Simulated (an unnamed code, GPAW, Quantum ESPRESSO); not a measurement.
# Monolayer MgCl2: surface electronic structure, part 6 of 9

Aim: the bands that angle-resolved photoemission would see on monolayer MgCl2, and the vacuum level.

unnamed code, Quantum ESPRESSO 7.5 and GPAW 26.7.0; DFT, LDA, plane-wave PAW, default files, scalar-relativistic (the session's first sound run).

So far. Step 2 (The crystal that the slab is cut from): At this lattice the functional leaves a pressure of -3.1 GPa, which narrows the bands against the functional's own equilibrium. Step 4 (Layer-resolved bands, DOS and potential): The largest force component on a free atom is 0.078 eV/Å. The relaxation held a dispersion term that this run leaves out, so the two needn't agree; the term doesn't enter the levels.

**8. Quantum ESPRESSO: bands**

Level of this step: DFT, LDA, plane waves, ultrasoft GBRV pseudopotentials, scalar-relativistic (Quantum ESPRESSO).

The bands are solved at chosen points on the fixed potential, and their plane-wave coefficients give each state's share by layer.

bands.in

```
&control
  calculation = 'bands'
  prefix = 'pes'
  outdir = './tmp'
  pseudo_dir = './pp'
  verbosity = 'high'
/
&system
  ibrav = 0
  nat = 6
  ntyp = 2
  ecutwfc = 40.0
  ecutrho = 200.0
  occupations = 'smearing'
  nbnd = 34
  smearing = 'fd'
  degauss = 0.00147
/
&electrons
  conv_thr = 3.6e-08
  mixing_beta = 0.3
  electron_maxstep = 120
  mixing_mode = 'local-TF'
  diago_full_acc = .true.
/
ATOMIC_SPECIES
Cl 35.4500 cl_lda_v1.4.uspp.F.UPF
Mg 24.3050 mg_lda_v1.4.uspp.F.UPF
CELL_PARAMETERS angstrom
 6.058624643 0.000000000 0.000000000
 0.000000000 3.454654416 0.000000000
 0.000000000 0.000000000 18.554065330
ATOMIC_POSITIONS crystal
Cl 0.250000000 -0.000000000 0.595045961
Cl 0.750000000 0.500000000 0.560539409
Mg 0.500000000 0.000000000 0.500000000
Mg -0.000000000 0.000000000 0.500000000
Cl 0.250000000 0.500000000 0.439460591
Cl 0.750000000 -0.000000000 0.404954039
K_POINTS crystal
48
 0.50000000 0.00000000 0.00000000 1
 0.43750000 0.00000000 0.00000000 1
 0.37500000 0.00000000 0.00000000 1
 0.31250000 0.00000000 0.00000000 1
 0.25000000 0.00000000 0.00000000 1
 0.18750000 0.00000000 0.00000000 1
 ! [... 40 more points ...]
 0.50000000 0.06250000 0.00000000 1
 0.50000000 0.03125000 0.00000000 1
```

Launch:

```
OMP_NUM_THREADS=1 mpirun -n 4 pw.x -nk 4 -in bands.in > bands.out
```

Log:

```text
[banner, memory and clock lines left out]
Program PWSCF v.7.5 starts

          URL

     Atomic positions and unit cell read from directory:
     ./tmp/pes.save/

     Message from routine setup:
     using ibrav=0 with symmetry is DISCOURAGED, use correct ibrav instead

     G-vector sticks info

     bravais-lattice index     =            0
     lattice parameter (alat)  =      11.4491  a.u.
     unit-cell volume          =    2620.6821 (a.u.)^3
     number of atoms/cell      =            6
     number of atomic types    =            2
     number of electrons       =        48.00
     number of Kohn-Sham states=           34
     kinetic-energy cutoff     =      40.0000  Ry
     charge density cutoff     =     200.0000  Ry
     Exchange-correlation=  SLA  PZ   NOGX NOGC
                           (   1   1   0   0   0   0   0)

     celldm(1)=  11.449141  celldm(2)=   0.000000  celldm(3)=   0.000000
     celldm(4)=   0.000000  celldm(5)=   0.000000  celldm(6)=   0.000000

     crystal axes: (cart. coord. in units of alat)
               a(1) = (   1.000000   0.000000   0.000000 )
               a(2) = (   0.000000   0.570204   0.000000 )
               a(3) = (   0.000000   0.000000   3.062422 )

     reciprocal axes: (cart. coord. in units 2 pi/alat)
               b(1) = (  1.000000  0.000000  0.000000 )
               b(2) = (  0.000000  1.753757  0.000000 )
               b(3) = (  0.000000  0.000000  0.326539 )

     PseudoPot. # 1 for Cl read from file:
     ./pp/cl_lda_v1.4.uspp.F.UPF
     Pseudo is Ultrasoft + core correction, Zval =  7.0
     Generated by new atomic code, or converted to UPF format
     Using radial grid of  909 points,  6 beta functions with:
                l(1) =   0
                l(2) =   0
                l(3) =   1
                l(4) =   1
                l(5) =   2
                l(6) =   2
     Q(r) pseudized with  8 coefficients,  rinner =    1.300   1.300   1.300
                                                       1.300   1.300

     PseudoPot. # 2 for Mg read from file:
     ./pp/mg_lda_v1.4.uspp.F.UPF
     Pseudo is Ultrasoft, Zval = 10.0
     Generated by new atomic code, or converted to UPF format
     Using radial grid of  821 points,  7 beta functions with:
                l(1) =   0
                l(2) =   0
                l(3) =   0
                l(4) =   1
                l(5) =   1
                l(6) =   2
                l(7) =   2
     Q(r) pseudized with  8 coefficients,  rinner =    1.200   1.200   1.200
                                                       1.200   1.200

     atomic species   valence    mass     pseudopotential
     Cl                7.00    35.45000     Cl( 1.00)
     Mg               10.00    24.30500     Mg( 1.00)

      8 Sym. Ops., with inversion, found ( 4 have fractional translation)

                                    s                        frac. trans.

      isym =  1     identity

 cryst.   s( 1) = (     1          0          0      )
                  (     0          1          0      )
                  (     0          0          1      )

 cart.    s( 1) = (  1.0000000  0.0000000  0.0000000 )
                  (  0.0000000  1.0000000  0.0000000 )
                  (  0.0000000  0.0000000  1.0000000 )

      isym =  2     180 deg rotation - cart. axis [0,0,1]

 cryst.   s( 2) = (    -1          0          0      )    f =(  0.5000000 )
                  (     0         -1          0      )       (  0.0000000 )
                  (     0          0          1      )       (  0.0000000 )

 cart.    s( 2) = ( -1.0000000  0.0000000  0.0000000 )    f =(  0.5000000 )
                  (  0.0000000 -1.0000000  0.0000000 )       (  0.0000000 )
                  (  0.0000000  0.0000000  1.0000000 )       (  0.0000000 )

      isym =  3     180 deg rotation - cart. axis [0,1,0]

 cryst.   s( 3) = (    -1          0          0      )
                  (     0          1          0      )
                  (     0          0         -1      )

 cart.    s( 3) = ( -1.0000000  0.0000000  0.0000000 )
                  (  0.0000000  1.0000000  0.0000000 )
                  (  0.0000000  0.0000000 -1.0000000 )

      isym =  4     180 deg rotation - cart. axis [1,0,0]

 cryst.   s( 4) = (     1          0          0      )    f =( -0.5000000 )
                  (     0         -1          0      )       (  0.0000000 )
                  (     0          0         -1      )       (  0.0000000 )

 cart.    s( 4) = (  1.0000000  0.0000000  0.0000000 )    f =( -0.5000000 )
                  (  0.0000000 -1.0000000  0.0000000 )       (  0.0000000 )
                  (  0.0000000  0.0000000 -1.0000000 )       (  0.0000000 )

      isym =  5     inversion

 cryst.   s( 5) = (    -1          0          0      )
                  (     0         -1          0      )
                  (     0          0         -1      )

 cart.    s( 5) = ( -1.0000000  0.0000000  0.0000000 )
                  (  0.0000000 -1.0000000  0.0000000 )
                  (  0.0000000  0.0000000 -1.0000000 )

      isym =  6     inv. 180 deg rotation - cart. axis [0,0,1]

 cryst.   s( 6) = (     1          0          0      )    f =( -0.5000000 )
                  (     0          1          0      )       (  0.0000000 )
                  (     0          0         -1      )       (  0.0000000 )

 cart.    s( 6) = (  1.0000000  0.0000000  0.0000000 )    f =( -0.5000000 )
                  (  0.0000000  1.0000000  0.0000000 )       (  0.0000000 )
                  (  0.0000000  0.0000000 -1.0000000 )       (  0.0000000 )

      isym =  7     inv. 180 deg rotation - cart. axis [0,1,0]

 cryst.   s( 7) = (     1          0          0      )
                  (     0         -1          0      )
                  (     0          0          1      )

 cart.    s( 7) = (  1.0000000  0.0000000  0.0000000 )
                  (  0.0000000 -1.0000000  0.0000000 )
                  (  0.0000000  0.0000000  1.0000000 )

      isym =  8     inv. 180 deg rotation - cart. axis [1,0,0]

 cryst.   s( 8) = (    -1          0          0      )    f =(  0.5000000 )
                  (     0          1          0      )       (  0.0000000 )
                  (     0          0          1      )       (  0.0000000 )

 cart.    s( 8) = ( -1.0000000  0.0000000  0.0000000 )    f =(  0.5000000 )
                  (  0.0000000  1.0000000  0.0000000 )       (  0.0000000 )
                  (  0.0000000  0.0000000  1.0000000 )       (  0.0000000 )

   Cartesian axes

     site n.     atom                  positions (alat units)
         1        Cl     tau(   1) = (   0.2500000   0.0000000   1.8222818  )
         2        Cl     tau(   2) = (   0.7500000   0.2851022   1.7166082  )
[...]
k(    3) = (   0.3750000   0.0000000   0.0000000), wk =   0.0416667
        k(    4) = (   0.3125000   0.0000000   0.0000000), wk =   0.0416667
        k(    5) = (   0.2500000   0.0000000   0.0000000), wk =   0.0416667
        k(    6) = (   0.1875000   0.0000000   0.0000000), wk =   0.0416667
        k(    7) = (   0.1250000   0.0000000   0.0000000), wk =   0.0416667
        k(    8) = (   0.0625000   0.0000000   0.0000000), wk =   0.0416667
        k(    9) = (   0.0000000   0.0000000   0.0000000), wk =   0.0416667
        k(   10) = (   0.0000000   0.0548049   0.0000000), wk =   0.0416667
        k(   11) = (   0.0000000   0.1096098   0.0000000), wk =   0.0416667
        k(   12) = (   0.0000000   0.1644147   0.0000000), wk =   0.0416667
        k(   13) = (   0.0000000   0.2192196   0.0000000), wk =   0.0416667
        k(   14) = (   0.0000000   0.2740245   0.0000000), wk =   0.0416667
        k(   15) = (   0.0000000   0.3288295   0.0000000), wk =   0.0416667
        k(   16) = (   0.0000000   0.3836344   0.0000000), wk =   0.0416667
[...]
cryst. coord.
[...]
k(   41) = (   0.5000000   0.2500000   0.0000000), wk =   0.0416667
        k(   42) = (   0.5000000   0.2187500   0.0000000), wk =   0.0416667
        k(   43) = (   0.5000000   0.1875000   0.0000000), wk =   0.0416667
        k(   44) = (   0.5000000   0.1562500   0.0000000), wk =   0.0416667
        k(   45) = (   0.5000000   0.1250000   0.0000000), wk =   0.0416667
        k(   46) = (   0.5000000   0.0937500   0.0000000), wk =   0.0416667
        k(   47) = (   0.5000000   0.0625000   0.0000000), wk =   0.0416667
        k(   48) = (   0.5000000   0.0312500   0.0000000), wk =   0.0416667

     Dense  grid:   125179 G-vectors     FFT dimensions: (  54,  30, 160)

     Smooth grid:    89561 G-vectors     FFT dimensions: (  48,  27, 144)

     The potential is recalculated from file :
     ./tmp/pes.save/charge-density

     negative rho (up, down):  5.620E-02 0.000E+00
     Starting wfcs are   26 randomized atomic wfcs +    8 random wfcs

     Band Structure Calculation
     Davidson diagonalization with overlap

     Computing kpt #:     1  of    12 on this pool

     Computing kpt #:     2  of    12 on this pool

     Computing kpt #:     3  of    12 on this pool

     Computing kpt #:     4  of    12 on this pool

     Computing kpt #:     5  of    12 on this pool

     Computing kpt #:     6  of    12 on this pool

     Computing kpt #:     7  of    12 on this pool

     Computing kpt #:     8  of    12 on this pool

     Computing kpt #:     9  of    12 on this pool

     Computing kpt #:    10  of    12 on this pool

     Computing kpt #:    11  of    12 on this pool

     Computing kpt #:    12  of    12 on this pool

     ethr =  7.50E-11,  avg # of iterations = 62.0

     End of band structure calculation

          k = 0.5000 0.0000 0.0000 ( 11212 PWs)   bands (ev):

   -77.6859 -77.6859 -45.1545 -45.1545 -45.1377 -45.1377 -45.0827 -45.0827
   -18.7408 -18.7408 -17.4225 -17.4225  -8.0720  -8.0720  -7.0385  -7.0385
    -6.2292  -6.2292  -6.1892  -6.1892  -5.3880  -5.3880  -4.1838  -4.1838
     1.6786   1.6786   2.7705   2.7705   3.4955   3.4955   3.8843   3.8843
     4.5618   4.5618

          k = 0.4375 0.0000 0.0000 ( 11201 PWs)   bands (ev):

   -77.6861 -77.6857 -45.1570 -45.1520 -45.1380 -45.1374 -45.0840 -45.0814
   -18.7885 -18.6946 -17.4380 -17.4028  -8.1393  -8.0459  -7.1687  -6.8900
    -6.3529  -6.2165  -6.1635  -6.0663  -5.3925  -5.3800  -4.2016  -4.1619
     1.5827   1.7156   2.6509   2.8774   3.3150   3.6130   3.7775   4.0968
     4.3710   4.7824

          k = 0.3750 0.0000 0.0000 ( 11197 PWs)   bands (ev):

   -77.6863 -77.6854 -45.1595 -45.1497 -45.1383 -45.1371 -45.0852 -45.0800
   -18.8355 -18.6521 -17.4485 -17.3805  -8.2546  -8.0413  -7.2370  -6.8538
    -6.3248  -6.2439  -6.1404  -5.9055  -5.3912  -5.3703  -4.2146  -4.1372
     1.4378   1.6978   2.5513   2.8738   3.2342   3.4769   3.9357   4.1644
     4.3957   4.9692

          k = 0.3125 0.0000 0.0000 ( 11207 PWs)   bands (ev):

   -77.6865 -77.6852 -45.1618 -45.1476 -45.1386 -45.1368 -45.0862 -45.0788
   -18.8795 -18.6151 -17.4537 -17.3574  -8.4004  -8.0424  -7.2501  -6.9622
    -6.2702  -6.1310  -6.1207  -5.7648  -5.3804  -5.3597  -4.2228  -4.1113
     1.2586   1.6478   2.4679   2.7429   3.2514   3.3358   4.0690   4.0778
     4.6408   4.9731

          k = 0.2500 0.0000 0.0000 ( 11207 PWs)   bands (ev):

[...]
4.8789   4.9463

          k = 0.1875 0.0000 0.0000 ( 11227 PWs)   bands (ev):

[...]
4.9523   5.0882

          k = 0.1250 0.0000 0.0000 ( 11229 PWs)   bands (ev):

[...]
4.9579   5.2283

          k = 0.0625 0.0000 0.0000 ( 11259 PWs)   bands (ev):

[...]
4.9565   5.1649

          k = 0.0000 0.0000 0.0000 ( 11265 PWs)   bands (ev):

[...]
4.9550   5.1432

          k = 0.0000 0.0548 0.0000 ( 11237 PWs)   bands (ev):

[...]
4.9581   5.0836

          k = 0.0000 0.1096 0.0000 ( 11255 PWs)   bands (ev):

[...]
4.9228   4.9666

          k = 0.0000 0.1644 0.0000 ( 11245 PWs)   bands (ev):

[...]
4.7001   4.9785

          k = 0.0000 0.2192 0.0000 ( 11237 PWs)   bands (ev):

[...]
4.4532   4.9911

          k = 0.0000 0.2740 0.0000 ( 11221 PWs)   bands (ev):

[...]
4.2943   4.8621

          k = 0.0000 0.3288 0.0000 ( 11235 PWs)   bands (ev):

[...]
k = 0.0000 0.3836 0.0000 ( 11219 PWs)   bands (ev):

[...]
k = 0.5000 0.4384 0.0000 ( 11166 PWs)   bands (ev):

[...]
4.9190   4.9190

          k = 0.5000 0.3836 0.0000 ( 11164 PWs)   bands (ev):

[...]
4.7373   4.7373

          k = 0.5000 0.3288 0.0000 ( 11176 PWs)   bands (ev):

[...]
4.6100   4.6100

          k = 0.5000 0.2740 0.0000 ( 11188 PWs)   bands (ev):

[...]
4.5991   4.5991

          k = 0.5000 0.2192 0.0000 ( 11192 PWs)   bands (ev):

[...]
4.6790   4.6790

          k = 0.5000 0.1644 0.0000 ( 11220 PWs)   bands (ev):

[...]
4.6765   4.6765

          k = 0.5000 0.1096 0.0000 ( 11212 PWs)   bands (ev):

   -77.6859 -77.6859 -45.1545 -45.1545 -45.1380 -45.1380 -45.0827 -45.0827
   -18.7254 -18.7254 -17.4139 -17.4139  -8.0616  -8.0616  -7.0186  -7.0186
    -6.5135  -6.5135  -6.0077  -6.0077  -5.3920  -5.3920  -4.2558  -4.2558
     1.8083   1.8083   2.8145   2.8145   3.5546   3.5546   3.8901   3.8901
     4.6170   4.6170

          k = 0.5000 0.0548 0.0000 ( 11222 PWs)   bands (ev):

   -77.6859 -77.6859 -45.1545 -45.1545 -45.1378 -45.1378 -45.0827 -45.0827
   -18.7369 -18.7369 -17.4203 -17.4203  -8.0693  -8.0693  -7.0335  -7.0335
    -6.3489  -6.3489  -6.0959  -6.0959  -5.3888  -5.3888  -4.2023  -4.2023
     1.7127   1.7127   2.7809   2.7809   3.5111   3.5111   3.8861   3.8861
     4.5759   4.5759

     XML data file, pseudopotentials, collected wavefunctions

```

A(k,E), total over k along the path and E. Zero: valence-band maximum.

Ten even steps from '0' (0.0 eV⁻¹) to '9' (6.0 eV⁻¹), each cell a mean:
```
445444456654444334344310156433
444322333112332344322345521244
111244442343221101433355434431
343222102100001122244310000023
001211220000000000000000000000
000011000000000000000000000000
000000000000000000000000000000
000000000000000000000000000000
000000000000000000000000000000
000000000000000000000000000000
000000000000000000000000000000
000000000000000000000000000000
111111000000000000000000000000
443333442000000000000000013444
111122224543211111111134542111
556888888999877789999998876555
887544311124577778898743223468
332112343233444443211244444653
334444446754445532100001146444
322223322233322223444445554333
223111112343322221000134321112
000122211000122233444420000000
```
Columns: k along the path (Å⁻¹) from 0 to 2.86 (not evenly spaced); rows upwards: E (eV) from -5.18 to 7.48.

Peaks of A(k,E) at the labelled points: for each region the eleven nearest the zero at most, each over 6 % of that point's highest, and the highest may be left out; weight and spread sum the levels within three half widths or 0.3 eV, so near peaks share levels. Peaks of the spectral function, the first 40 of 115 rows:

```
point  weight on  E (eV)  A (1/eV)  weight near the peak  rms spread of levels (eV)
    X      total   -4.04     6.477                     2                          0
    X      total      -3     6.621                     2                          0
    X      total   -2.18     12.45                     4                       0.02
    X      total   -1.36      6.62                     2                          0
    X      total   -0.16     6.411                     2                          0
    X      total    5.72      6.41                     2                          0
    X      total     6.8     6.587                     2                          0
    X      total    7.52      6.85                     2                          0
    X        top   -4.04     1.598                 0.491                          0
    X        top      -3     1.842                 0.554                          0
    X        top   -2.18     3.874                  1.24                      0.019
    X        top   -1.36     2.264                 0.685                          0
    X        top   -0.16     2.862                 0.897                          0
    X        top    5.72     1.281                 0.397                          0
    X        top     6.8     1.474                  0.44                          0
    X        top    7.52      2.39                 0.695                          0
    X     middle   -4.04     1.698                 0.528                          0
    X     middle      -3     1.308                 0.401                          0
    X     middle   -2.16     1.251                 0.392                      0.016
    X     middle   -1.36      0.85                 0.259                          0
    X     middle    5.72     2.066                 0.647                          0
    X     middle     6.8       2.3                 0.713                          0
    X     middle    7.52     0.841                 0.248                          0
    Γ      total   -4.84     3.272                     1                          0
    Γ      total   -3.96     3.404                     1                          0
    Γ      total   -3.44      3.65                     1                          0
    Γ      total   -3.12     3.594                     1                          0
    Γ      total    -2.3     3.827                     2                      0.132
    Γ      total   -2.04     3.902                     2                      0.132
    Γ      total   -1.22     7.837                     4                      0.119
    Γ      total   -0.18     4.009                     2                      0.097
    Γ      total   -0.02     3.959                     2                      0.097
    Γ      total     4.6     3.258                     1                          0
    Γ      total     5.6     3.422                     1                          0
    Γ        top   -4.84     0.778                 0.236                          0
    Γ        top   -3.96     0.965                 0.282                          0
    Γ        top   -3.44     1.165                 0.325                          0
    Γ        top   -3.12     1.025                 0.282                          0
    Γ        top    -2.3     0.901                 0.456                      0.132
    Γ        top   -2.04     0.925                 0.456                      0.132
```

Levels are drawn here with a half width of 0.1 eV, so heights of A(k,E) don't compare between steps with other widths.

(Part 6 of 9 ends here.)

[Logs are printed without paths, hosts, clocks, repeated set-up lines and the standing remarks that a program may print on its own settings, such as how far it seeks lower states.]

[Hosts, paths, dates, database ids (printed as entryN), source tags and the programs' standing remarks are cut or masked in the printed files.]

[Maps of the electrostatic potential energy from the unnamed code leave out the sawtooth potential of an applied field or a dipole correction, so their vacuum need not be flat; work functions include it.]
